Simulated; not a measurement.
# La2PdO4: which magnetic order is lowest

Wanted: the moments of La2PdO4 and the energy of each order that was tried.

Method: PBEsol with U = 2 eV on Pd d; plane-wave spin-polarised DFT, collinear, default PAW files, self-consistent single point.

**1. Set-up**

The structure is tetragonal, space group I4/mmm (No. 139). The conventional cell has a = 4.055 Å, b = 4.055 Å, c = 12.620 Å, α = 90.00°, β = 90.00°, γ = 90.00°. Nearest to La lie 8 O at 2.39 to 2.77 Å. Nearest to Pd lie 4 O at 2.03 Å. O has 2 Pd at 2.03 Å and 4 La at 2.77 Å nearest. Nearest to O lie 4 La at 2.39 Å. Farther neighbours and most contacts between anions are not listed.

**2. Start 1: ferro +**

The density is converged from the given moments; the state reached depends on that start.

All moments start parallel, the simplest order.

input.yaml reads:

```yaml
crystal:
  lattice:
    - [-2.0275, 2.0275, 6.31]
    - [2.0275, -2.0275, 6.31]
    - [2.0275, 2.0275, -6.31]
  atoms:
    - { symbol: La, position: [0.351, 0.351, 0.0] }
    - { symbol: La, position: [0.649, 0.649, 0.0] }
    - { symbol: Pd, position: [0.0, 0.0, 0.0], spin: 1.0 }
    - { symbol: O, position: [0.5, 0.0, 0.5] }
    - { symbol: O, position: [0.0, 0.5, 0.5] }
    - { symbol: O, position: [0.75, 0.25, 0.5] }
    - { symbol: O, position: [0.25, 0.75, 0.5] }
magnetization:
  spin_polarized: true
kpoints:
  mp_grid: { grid: [10, 10, 10] }
hamiltonian:
  xc: pbesol
  hubbard: { sites: [{ species: Pd, l: d, u_eff: 2.0 }] }
scf:
  occupations: { method: fermi_dirac, width: 0.05 }
checkpoint:
  write: ground.run
  compress: false
  write_wavefunctions: false
  write_every: 100000
```

Launch:

```sh
dft run input.yaml --threads 8 --pin off --max-ram 15360MiB --backend cpu --events-out ev --progress --plain --runs-dir out
```

Numbers of over 12 decimals in the logs are rounded to 6 here.

The log of the run:

```text
basis.fft_grid_basis auto: the FFT boxes are laid along the combinations [[1, 0, 1], [0, 1, 1], [0, 0, 1]] of the cell's own vectors, 4.055, 4.055 and 6.931 Å long. The dense box has 30×30×48 points. Along the cell's own vectors, as sized, it would have 48×48×48, 2.56 times as many. Of the 16 symmetry operations that the crystal satisfies within crystal.symmetry.tolerance (time reversal apart; of a slab, those that k [...]
La: projections on atomic orbitals take those of the free atom [Kr 4d10] 4f0 5s2 5p6 5d1 6s2, of charge +0.00 (hamiltonian.pseudopotentials.projection_atoms); the dataset's partial waves leave at most 1.9e-5 of an orbital's norm unspanned inside its sphere
Pd: projections on atomic orbitals take those of the free atom [Ar 3d10] 4s2 4p6 4d10, of charge +0.00 (hamiltonian.pseudopotentials.projection_atoms); the dataset's partial waves leave at most 1.0e-5 of an orbital's norm unspanned inside its sphere
O: projections on atomic orbitals take those of the free atom [He] 2s2 2p4, of charge +0.00 (hamiltonian.pseudopotentials.projection_atoms); the dataset's partial waves leave at most 1.9e-8 of an orbital's norm unspanned inside its sphere
Engine: dft, aarch64-unknown-linux-gnu
Pseudopotentials: kind: paw
Pseudopotential: La, paw, valence charge 11, recommended cutoff 420 eV (normal), La.paw
Pseudopotential: Pd, paw, valence charge 18, recommended cutoff 420 eV (normal), Pd.paw
Pseudopotential: O, paw, valence charge 6, recommended cutoff 420 eV (normal), O.paw
Functional definition: PBEsol
  exchange = pbesol_x
  correlation = pbesol_c
Crystal: 7 atoms, lattice volume = 103.755 Å³
Basis set: ecut = 420 eV, 1993 PW (Γ), FFT grids on a1+a3, a2+a3, a3
Bands: 40, of which v1, the nominal top of the filled ones, is band 32 counted from 1 (31 counted from 0)
Symmetry: 16 space group operations
Space group: I4/mmm (ITA 139), of the structure as read, at distance tolerance 4.7e-5 Å
Magnetic group: BNS 139.531 (UNI 1191), of the structure as read, at distance tolerance 4.7e-5 Å
k-points: 102 of 1000
Non-local potential: La, projectors of the file, l = 0: 3, l = 1: 2, l = 2: 2, l = 3: 3
Non-local potential: Pd, projectors of the file, l = 0: 2, l = 1: 2, l = 2: 2, l = 3: 1
Non-local potential: O, projectors of the file, l = 0: 2, l = 1: 2, l = 2: 1
PAW form: soft (Blöchl's): semilocal exchange-correlation on the pseudo side does not see the compensation charge
PAW frozen core: La, regenerated for the run's functional, and the local potential with it (the file was generated under x = pbe(κ = 0.804, μ = 0.219515), c = pbe(β = 0.066725))
PAW frozen core: Pd, regenerated for the run's functional, and the local potential with it (the file was generated under x = pbe(κ = 0.804, μ = 0.219515), c = pbe(β = 0.066725))
PAW frozen core: O, regenerated for the run's functional, and the local potential with it (the file was generated under x = pbe(κ = 0.804, μ = 0.219515), c = pbe(β = 0.066725))
PAW one-centre angular grid: La, 590 points (default); XC on 64 Gauss nodes
PAW one-centre angular grid: Pd, 590 points (default); XC on 64 Gauss nodes
PAW one-centre angular grid: O, 110 points (default); XC on 64 Gauss nodes
Initial density: superposition of atomic densities (chi_scale 0.1, normalization cell, long waves kept (reshape's long-wave potential 0.04 eV rms))
Starting moments: Σ|m| = 1 μB on 1 of 7 sites
Initial wavefunctions: pseudopotential atomic-orbital guess
Functional: x = pbesol(κ = 0.804, μ = 0.123457), c = pbesol(β = 0.046)
SCF iter   1: F=—  HF=-21493.610393 eV  |F-HF|=—  |Δ(HF+E_count)|=         —  Δρ=2.00e-1 (↑2.00e-1 ↓1.87e-1)  dr2=3.53e2  dr2_m=1.90e-1  M=0.476 μB ∫|m|=0.993 μB  β_m=0.30  ethr=3.10e-3  ⟨swp⟩=5.6  Hψ=59669  notcnv=0
automatic band count: the SCF goes on with 47 bands, as 40 were too few: the levels above may hold too much charge
preconditioner: auto → Kerker (q_TF=auto, 2.517 Å⁻¹)  [metal: Δε(μ)=0.001 eV  Ē_g=9.865 eV  σ=0.050 eV  W_gap=0.00  n_scr=32 (ndim 8)  ℏωp=26.3 eV  f_vac=0.000  D(μ)=27.85/eV (n_scr^D=592)]
spin=Collinear: Kerker preconditioning applied to the charge; magnetization (m = ρ↑ − ρ↓) channel mixes plain (no charge-response kernel on spin).
SCF iter   2: F=—  HF=-21482.496409 eV  |F-HF|=—  |Δ(HF+E_count)|=    1.11e1  Δρ=6.88e-2 (↑4.62e-2 ↓6.88e-2)  dr2=9.64e0  dr2_m=3.31e-1  M=0.228 μB ∫|m|=0.270 μB  β_m=0.30  ethr=3.10e-3  ⟨swp⟩=8.7  Hψ=38014  notcnv=0  defer=57
SCF iter   3: F=—  HF=-21481.112794 eV  |F-HF|=—  |Δ(HF+E_count)|=    1.38e0  Δρ=4.35e-2 (↑3.21e-2 ↓4.35e-2)  dr2=3.79e0  dr2_m=1.71e-1  M=0.182 μB ∫|m|=0.241 μB  β_m=0.30  ethr=3.10e-3  ⟨swp⟩=3.2  Hψ=19075  notcnv=0  defer=2079
SCF iter   4: F=—  HF=-21480.159175 eV  |F-HF|=—  |Δ(HF+E_count)|=   9.54e-1  Δρ=1.91e-2 (↑1.91e-2 ↓1.36e-2)  dr2=1.04e0  dr2_m=8.76e-2  M=0.172 μB ∫|m|=0.231 μB  β_m=0.30  ethr=3.10e-3  ⟨swp⟩=5.8  Hψ=23980  notcnv=0  defer=1920
SCF iter   5: F=—  HF=-21480.018947 eV  |F-HF|=—  |Δ(HF+E_count)|=   1.40e-1  Δρ=1.46e-2 (↑1.46e-2 ↓7.07e-3)  dr2=5.92e-1  dr2_m=4.92e-2  M=0.176 μB ∫|m|=0.216 μB  β_m=0.30  ethr=1.63e-3  ⟨swp⟩=6.9  Hψ=22472  notcnv=0  defer=1933
SCF iter   6: F=—  HF=-21479.979428 eV  |F-HF|=—  |Δ(HF+E_count)|=   3.95e-2  Δρ=9.72e-3 (↑9.72e-3 ↓5.83e-3)  dr2=2.50e-1  dr2_m=3.02e-2  M=0.161 μB ∫|m|=0.193 μB  β_m=0.30  ethr=9.25e-4  ⟨swp⟩=3.7  Hψ=12405  notcnv=0  defer=1927
Mixer restart at iter 6: flushing history
spin-set hold released at iteration 6 (site moments contracting): the magnetisation degrees of freedom join the quasi-Newton model from the next iteration; the mixer history was flushed
SCF iter   7: F=—  HF=-21479.976401 eV  |F-HF|=—  |Δ(HF+E_count)|=   3.03e-3  Δρ=6.85e-3 (↑6.85e-3 ↓4.83e-3)  dr2=1.62e-1  dr2_m=1.91e-2  M=0.142 μB ∫|m|=0.169 μB  β_m=0.65  ethr=3.91e-4  ⟨swp⟩=4.6  Hψ=11861  notcnv=0  defer=1926
SCF iter   8: F=—  HF=-21479.966480 eV  |F-HF|=—  |Δ(HF+E_count)|=   9.92e-3  Δρ=2.62e-3 (↑2.62e-3 ↓1.73e-3)  dr2=4.37e-2  dr2_m=2.04e-3  M=0.058 μB ∫|m|=0.076 μB  β_m=0.80  ethr=2.53e-4  ⟨swp⟩=6.8  Hψ=16932  notcnv=0  defer=1933
SCF iter   9: F=—  HF=-21479.959047 eV  |F-HF|=—  |Δ(HF+E_count)|=   7.43e-3  Δρ=1.41e-3 (↑1.41e-3 ↓1.40e-3)  dr2=1.72e-2  dr2_m=1.44e-4  M=0.023 μB ∫|m|=0.030 μB  β_m=0.82  ethr=6.83e-5  ⟨swp⟩=3.6  Hψ=15961  notcnv=0  defer=1939
[...]
SCF iter  11: F=—  HF=-21479.954984 eV  |F-HF|=—  |Δ(HF+E_count)|=   6.31e-4  Δρ=4.77e-4 (↑4.77e-4 ↓2.51e-4)  dr2=6.09e-4  dr2_m=4.50e-5  M=-0.004 μB ∫|m|=0.007 μB  β_m=0.88  ethr=4.10e-6  ⟨swp⟩=2.2  Hψ=13747  notcnv=0  defer=1929
SCF iter  12: F=—  HF=-21479.954926 eV  |F-HF|=—  |Δ(HF+E_count)|=   5.81e-5  Δρ=1.97e-4 (↑1.49e-4 ↓1.97e-4)  dr2=1.51e-4  dr2_m=6.11e-6  M=-0.003 μB ∫|m|=0.004 μB  β_m=0.85  ethr=9.51e-7  ⟨swp⟩=2.3  Hψ=11765  notcnv=0  defer=1927
SCF iter  13: F=—  HF=-21479.954910 eV  |F-HF|=—  |Δ(HF+E_count)|=   1.63e-5  Δρ=9.66e-5 (↑9.66e-5 ↓9.38e-5)  dr2=3.18e-5  dr2_m=2.19e-6  M=-0.002 μB ∫|m|=0.003 μB  β_m=0.87  ethr=2.36e-7  ⟨swp⟩=2.0  Hψ=12240  notcnv=0  defer=1924
SCF iter  14: F=—  HF=-21479.954906 eV  |F-HF|=—  |Δ(HF+E_count)|=   3.55e-6  Δρ=3.51e-5 (↑2.29e-5 ↓3.51e-5)  dr2=4.35e-6  dr2_m=3.36e-7  M=-0.001 μB ∫|m|=0.001 μB  β_m=0.93  ethr=4.97e-8  ⟨swp⟩=2.3  Hψ=14291  notcnv=0  defer=1925
SCF iter  15: F=—  HF=-21479.954906 eV  |F-HF|=—  |Δ(HF+E_count)|=   3.85e-9  Δρ=1.05e-5 (↑7.81e-6 ↓1.05e-5)  dr2=3.49e-7  dr2_m=4.82e-8  M=-0.000 μB ∫|m|=0.001 μB  β_m=0.97  ethr=6.79e-9  ⟨swp⟩=2.0  Hψ=11956  notcnv=0  defer=1924
iter 16 did not close the SCF: its close was put off for a magnetic moment that had not settled (scf_convergence_deferred on its scf_iter line)
SCF iter  16: F=-21479.954906 eV  HF=-21479.954906 eV  |F-HF|=4.53e-9  |Δ(HF+E_count)|=   4.21e-8  Δρ=4.03e-6 (↑3.76e-6 ↓4.03e-6)  dr2=2.55e-8  dr2_m=1.09e-8  M=-0.000 μB ∫|m|=0.000 μB  β_m=0.98  ethr=1.56e-10  ⟨swp⟩=11.1  Hψ=50366  notcnv=0
iter 17 did not close the SCF: its close was put off for a magnetic moment that had not settled (scf_convergence_deferred on its scf_iter line)
SCF iter  17: F=-21479.954906 eV  HF=-21479.954906 eV  |F-HF|=2.70e-9  |Δ(HF+E_count)|=   1.01e-8  Δρ=1.31e-6 (↑1.01e-6 ↓1.31e-6)  dr2=3.52e-9  dr2_m=4.37e-10  M=-0.000 μB ∫|m|=0.000 μB  β_m=0.93  ethr=3.99e-11  ⟨swp⟩=1.0  Hψ=24438  notcnv=0
SCF iter  18: F=-21479.954906 eV  HF=-21479.954906 eV  |F-HF|=9.46e-11  |Δ(HF+E_count)|=  2.84e-10  Δρ=3.18e-7 (↑3.18e-7 ↓2.19e-7)  dr2=1.65e-10  dr2_m=3.01e-11  M=-0.000 μB ∫|m|=0.000 μB  ethr=5.50e-12  ⟨swp⟩=1.0  Hψ=24421  notcnv=0
SCF 1 converged in 18 iterations: F = -21479.954906 eV  dr2 = 1.65e-10
  greatest PAW one-centre occupation: 0.999 electrons in one spin orbital (limit 2), on the Pd atom at site 2 (counted from 0), in its partial waves of l = 0
WARN: the starting moments were not kept: the SCF closed with an absolute magnetisation of 1.1e-5 μB, where they sum to 1 μB in size (1 site). That is at most 0.1 of that sum. Measured as dr2_m measures the in/out step, that magnetisation stands 4.4e-11 eV from none, at or under the dr2_threshold of 1.0e-7 eV: it is no larger than a step whose dr2_m would equal this threshold. The system may hold no moment; this SCF  [...]
SCF converged after 18 iterations
Magnetization: -0.0000 μB (32.0000 up, 32.0000 down)
Absolute magnetization: 0.0000 μB (∫|ρ↑−ρ↓|, with the PAW one-centre terms)
Spin contamination: 0.0000 ħ² per cell (⟨S²⟩ above its minimum at these occupations)
Per-site moments (μB) at R_I (Å): [(6.181413590581956e-8, 0.987885), (6.18141358903785e-8, 0.987885), (-2.4203175694078066e-6, 0.83634375), (-2.991180786834929e-6, 0.83634375), (-2.9911807864317537e-6, 0.83634375), (-2.495330542422323e-7, 0.987885), (-2.495330542528266e-7, 0.987885)]
Free energy (F): -21479.954906 eV
Harris-Foulkes:  -21479.954906 eV  (|F-HF|=9.46e-11)
Internal energy: -21479.937073 eV  (E = F + TS)
E sigma→0 (E₀):  -21479.945990 eV
Entropy (-TS):   -0.017834 eV (-2.548 meV/atom)
Fermi energy:    11.011841 eV
--- Per-component energies (eV) ---
  E_band       = -254.459216
  E_kinetic    = 1594.548383
  E_local      = -4658.666956  (includes V_loc(G=0)·N_el)
  E_nonlocal   = 609.792413
  E_hartree    = 1845.215600
  E_xc         = -736.337135
  E_vxc        = -880.353279  (∫ρ·V_xc dr)
  E_hubbard    = 0.729171  (on-site DFT+U / exact-exchange correction)
  E_vhub       = -7.308004  (the Hubbard potential's part of the band-sum identity)
  E_paw        = -14952.281339  (= ΣΔE_a)
  E_vpaw       = -602.913407  (= ΣTr[D̂ρ^β])
  E_aug_tail   = 0.009912  (compensation charges beyond the density's cutoff)
  E_ewald      = -5183.729815
  E_core_change = 0.782695  (= ΣΔE_core)
  E_smearing   = -0.017834  (= −TS)
  E_closure    = -0.000000  (closes the sum)
  Σ components = -21479.954906   (vs F -21479.954906, Δ=0.00e0)
Occupation matrices written to <dir>
```

Elapsed: 16 s, on 8 threads of Arm Neoverse V2, shared host; peak memory 1.3 GiB.

The column dr2 measures how far the density is from self-consistency, as an energy; F and HF (Harris–Foulkes) agree once it is small.

The site moment vanishes on all atoms.

The run ends non-magnetic by the rule used here (no moment over 0.15 μB; the largest is 0.000).

**3. Order 2, typed as antiferro q=(0,0,1/2) +−**

Wavevectors q are in fractions of the reciprocal vectors of the first cell as typed.

Now an order with opposed moments, at the same cutoff and smearing.

The cell is doubled to 14 atoms to hold this order.

input.yaml, the sections that differ from step 2:

```yaml
crystal:
  lattice:
    - [-2.0275, 2.0275, 6.31]
    - [2.0275, -2.0275, 6.31]
    - [4.055, 4.055, -12.62]
  atoms:
    - { symbol: La, position: [0.351, 0.351, 0.0] }
    - { symbol: La, position: [0.351, 0.351, 0.5] }
    - { symbol: La, position: [0.649, 0.649, 0.0] }
    - { symbol: La, position: [0.649, 0.649, 0.5] }
    - { symbol: Pd, position: [0.0, 0.0, 0.0], spin: 1.0 }
    - { symbol: Pd, position: [0.0, 0.0, 0.5], spin: -1.0 }
    - { symbol: O, position: [0.5, 0.0, 0.25] }
    - { symbol: O, position: [0.5, 0.0, 0.75] }
    - { symbol: O, position: [0.0, 0.5, 0.25] }
    - { symbol: O, position: [0.0, 0.5, 0.75] }
    - { symbol: O, position: [0.75, 0.25, 0.25] }
    - { symbol: O, position: [0.75, 0.25, 0.75] }
    - { symbol: O, position: [0.25, 0.75, 0.25] }
    - { symbol: O, position: [0.25, 0.75, 0.75] }
kpoints:
  mp_grid: { grid: [10, 10, 5] }
# magnetization, hamiltonian, scf, checkpoint: as in step 2
```

The log of the run:

```text
[...]
Crystal: 14 atoms, lattice volume = 207.511 Å³
Basis set: ecut = 420 eV, 4035 PW (Γ), FFT grids on a1+a2+a3, a2, −a1+a2
Bands: 79, of which v1, the nominal top of the filled ones, is band 64 counted from 1 (63 counted from 0)
Symmetry: 8 space group operations
[...]
k-points: 93 of 500
[...]
Starting moments: Σ|m| = 2 μB on 2 of 14 sites
Starting magnetic order: antiferromagnet; a translation exchanges its spin sublattices: spin-degenerate at every k-point
[...]
SCF iter   1: F=—  HF=-42987.228686 eV  |F-HF|=—  |Δ(HF+E_count)|=         —  Δρ=1.91e-1 (↑1.91e-1 ↓1.91e-1)  dr2=6.90e2  dr2_m=3.23e-1  M=0.000 μB ∫|m|=1.649 μB  β_m=0.30  ethr=3.10e-3  ⟨swp⟩=5.9  Hψ=55149  notcnv=0
[...]
SCF iter  17: F=-42959.909852 eV  HF=-42959.909852 eV  |F-HF|=2.55e-10  |Δ(HF+E_count)|=  9.46e-10  Δρ=3.19e-7 (↑3.19e-7 ↓3.19e-7)  dr2=1.08e-9  dr2_m=2.49e-11  M=0.000 μB ∫|m|=0.000 μB  ethr=1.27e-11  ⟨swp⟩=1.0  Hψ=21460  notcnv=0
SCF 1 converged in 17 iterations: F = -42959.909852 eV  dr2 = 1.08e-9
[...]
SCF converged after 17 iterations
Magnetization: 0.0000 μB (64.0000 up, 64.0000 down)
Absolute magnetization: 0.0000 μB (∫|ρ↑−ρ↓|, with the PAW one-centre terms)
[...]
Per-site moments (μB) at R_I (Å): [(-1.203154320407638e-9, 0.987885), (1.2031543204076629e-9, 0.987885), (-1.2031543186581835e-9, 0.987885), (1.2031543186581744e-9, 0.987885), (1.1554024991523495e-6, 0.83634375), (-1.1554024991523495e-6, 0.83634375), (0, 0.83634375), (0, 0.83634375), (0, 0.83634375), (0, 0.83634375), (8.325111955956921e-18, 0.987885), (-8.325104369361689e-18, 0.987885), (-8.325077602415029e-18, 0.987885), (8.325084874627102e-18, 0.987885)]
Free energy (F): -42959.909852 eV
[...]
Internal energy: -42959.874185 eV  (E = F + TS)
E sigma→0 (E₀):  -42959.892019 eV
Entropy (-TS):   -0.035667 eV (-2.548 meV/atom)
Fermi energy:    11.011845 eV
[...]
Occupation matrices written to <dir>
```

Run time: 34 s. Hardware: 8 threads; peak memory 3.3 GiB; 4.4 min of CPU time.

The site moment vanishes on all atoms.

The run ends non-magnetic by the rule used here (no moment over 0.15 μB; the largest is 0.000).

**4. Order 3, typed as antiferro q=(0,1/2,0) +−**

The density is converged from the given moments; the state reached depends on that start.

The cell is doubled to 14 atoms to hold this order.

This run holds the same structure in another cell (b 6.931 → 13.862 Å, c 13.862 → 6.931 Å).

input.yaml, the sections that differ from step 3:

```yaml
crystal:
  lattice:
    - [-2.0275, 2.0275, 6.31]
    - [4.055, -4.055, 12.62]
    - [2.0275, 2.0275, -6.31]
  atoms:
    - { symbol: La, position: [0.351, 0.1755, 0.0] }
    - { symbol: La, position: [0.351, 0.6755, 0.0] }
    - { symbol: La, position: [0.649, 0.3245, 0.0] }
    - { symbol: La, position: [0.649, 0.8245, 0.0] }
    - { symbol: Pd, position: [0.0, 0.0, 0.0], spin: 1.0 }
    - { symbol: Pd, position: [0.0, 0.5, 0.0], spin: -1.0 }
    - { symbol: O, position: [0.5, 0.0, 0.5] }
    - { symbol: O, position: [0.5, 0.5, 0.5] }
    - { symbol: O, position: [0.0, 0.25, 0.5] }
    - { symbol: O, position: [0.0, 0.75, 0.5] }
    - { symbol: O, position: [0.75, 0.125, 0.5] }
    - { symbol: O, position: [0.75, 0.625, 0.5] }
    - { symbol: O, position: [0.25, 0.375, 0.5] }
    - { symbol: O, position: [0.25, 0.875, 0.5] }
kpoints:
  mp_grid: { grid: [10, 5, 10] }
# magnetization, hamiltonian, scf, checkpoint: as in step 3
```

The log of the run:

```text
[...]
Crystal: 14 atoms, lattice volume = 207.511 Å³
Basis set: ecut = 420 eV, 4013 PW (Γ), FFT grids on a1+a3, a2+2a3, a3
Bands: 79, of which v1, the nominal top of the filled ones, is band 64 counted from 1 (63 counted from 0)
Symmetry: 4 space group operations
[...]
k-points: 141 of 500
[...]
Starting moments: Σ|m| = 2 μB on 2 of 14 sites
[...]
Free energy (F): -42959.909813 eV
[...]
Internal energy: -42959.874145 eV  (E = F + TS)
E sigma→0 (E₀):  -42959.891979 eV
Entropy (-TS):   -0.035667 eV (-2.548 meV/atom)
Fermi energy:    11.011831 eV
[...]
Occupation matrices written to <dir>
[key lines of the parts left out:]
SCF converged after 19 iterations
Magnetization: 0.0000 μB (64.0000 up, 64.0000 down)
```

It took 54 s on 8 threads; peak memory 4.5 GiB.

The site moment vanishes on all atoms.

The run ends non-magnetic by the rule used here (no moment over 0.15 μB; the largest is 0.000).

**5. What came out**

| Property | Result |
| --- | --- |
| lowest state found | non-magnetic |
| starts that kept a moment | 0 of 3 |

None of the 3 starts keeps a moment, so these runs find no magnetism at this level; orders in larger cells may still exist. The runs' energies spread over 0.0028 meV an atom.

Caveats: Only free energies at a smearing of 0.05 eV are compared; with states at the Fermi level the differences shift at zero width. Only 1 distinct end states were reached, which is no proof of the ground state: further patterns and wavevectors are not in the ranking. The cell is a database entry; whether it is the phase that this substance takes at low temperature was not checked, so the results belong to this structure alone.

[Logs and program files are shortened in this print: banners, set-up blocks, solver, clock and traceback lines can be left out without a mark of their own.]

[Logs are printed without paths, hosts, clocks, repeated set-up lines and the standing remarks that a program may print on its own settings, such as how far it seeks lower states.]

[Hosts, paths, dates, database ids (printed as entryN), source tags and the programs' standing remarks are cut or masked in the printed files.]

[Where a cell is said to come from a database of computed structures, the database is the Materials Project.]
